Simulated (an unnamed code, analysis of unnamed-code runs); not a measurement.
Records of electronic-structure calculations. Some values are withheld and marked by numbers in brackets.

## Ba2ZnF6 (I4/mmm), nudged elastic band: V_F hop (2.8 Å) (q = +1)

The cell holds 35 atoms: 8 Ba, 4 Zn and 23 F. Cell: a = 8.074 Å, b = 8.074 Å, c = 8.266 Å, α = 104.1°, β = 104.1°, γ = 90.0°. It derives from Ba2ZnF6 (space group I4/mmm). Nearest the centre at fractional (0.720, 0.845, 0.879): F24 at 1.17 Å, Zn30 at 1.46 Å, F18 at 2.28 Å, F35 at 2.63 Å, Ba28 at 2.68 Å, Ba10 at 2.73 Å, F31 at 2.79 Å, F23 at 2.81 Å. The cell carries charge +1.

```
method                                  : plane-wave PAW DFT, LDA; relaxation of all atoms of a defect supercell at fixed charge in a uniform background (and 2 further levels or steps)
program                                 : unnamed code
settings of one run                     : cutoff 420 eV, 1×1×1 k-mesh, hop length ideal 2.75264 Å
cost                                    : 5 runs, 8.5 min in all on 4 threads of Arm Neoverse V2, shared host (the runs of this entry)
notes                                   : The cell carries charge +1 in a uniform background. One k-point samples the zone, so gaps and level spacings can miss the band edges. What this leaves open: one k-point off the zone centre stands for the whole zone; periodic copies of the defect are only 8.1 Å apart; spin–orbit coupling, which can matter with heavy atoms, is left out.
barrier forward                         : 0.30 eV
barrier backward                        : [1]
end less start                          : 0.19 eV
hop length                              : 2.44 Å
band iterations, as the log counts them : 6
```

## A hop of F in Ba2ZnF6 (I4/mmm), charge 0

The cell holds 35 atoms: 8 Ba, 4 Zn and 23 F. Its edges and angles: a = 8.074 Å, b = 8.074 Å, c = 8.266 Å, α = 104.1°, β = 104.1°, γ = 90.0°. It derives from Ba2ZnF6 (space group I4/mmm). Nearest the centre at fractional (0.720, 0.845, 0.879): Zn30 at 1.30 Å, F24 at 1.38 Å, F35 at 2.32 Å, Ba10 at 2.65 Å, F18 at 2.66 Å, Ba28 at 2.71 Å, F31 at 3.00 Å, Zn21 at 3.07 Å.

```
method                                  : plane-wave PAW DFT, LDA; relaxation of all atoms of a defect supercell (and 2 further levels or steps)
program                                 : unnamed code
settings of one run                     : cutoff 420 eV, 1×1×1 k-mesh, hop length ideal 2.75264 Å
cost                                    : 5 runs, 24 min in all on 4 threads of Arm Neoverse V2, shared host (the runs of this entry)
notes                                   : One k-point samples the zone, so gaps and level spacings can miss the band edges. What this leaves open: one k-point off the zone centre stands for the whole zone; periodic copies of the defect are only 8.1 Å apart; LDA makes the gap too small and tends to spread out bound carriers; spin–orbit coupling, which can matter with heavy atoms, is left out.
barrier forward                         : 1.05 eV
barrier backward                        : [2]
end less start                          : 0.29 eV
hop length                              : 2.84 Å
band iterations, as the log counts them : 9
```

Fill in the bracketed values.

[1] barrier backward (V_F hop (2.9 A)): 0.11 eV. The top of the band lies 0.30 eV above the start and 0.11 eV above the end.
[2] barrier backward (V_F hop (2.9 A)): 0.75 eV. The top of the band lies 1.05 eV above the start and 0.75 eV above the end.

[Logs are printed without paths, hosts, clocks, repeated set-up lines and the standing remarks that a program may print on its own settings, such as how far it seeks lower states.]

[Hosts, paths, dates, database ids (printed as entryN), source tags and the programs' standing remarks are cut or masked in the printed files.]
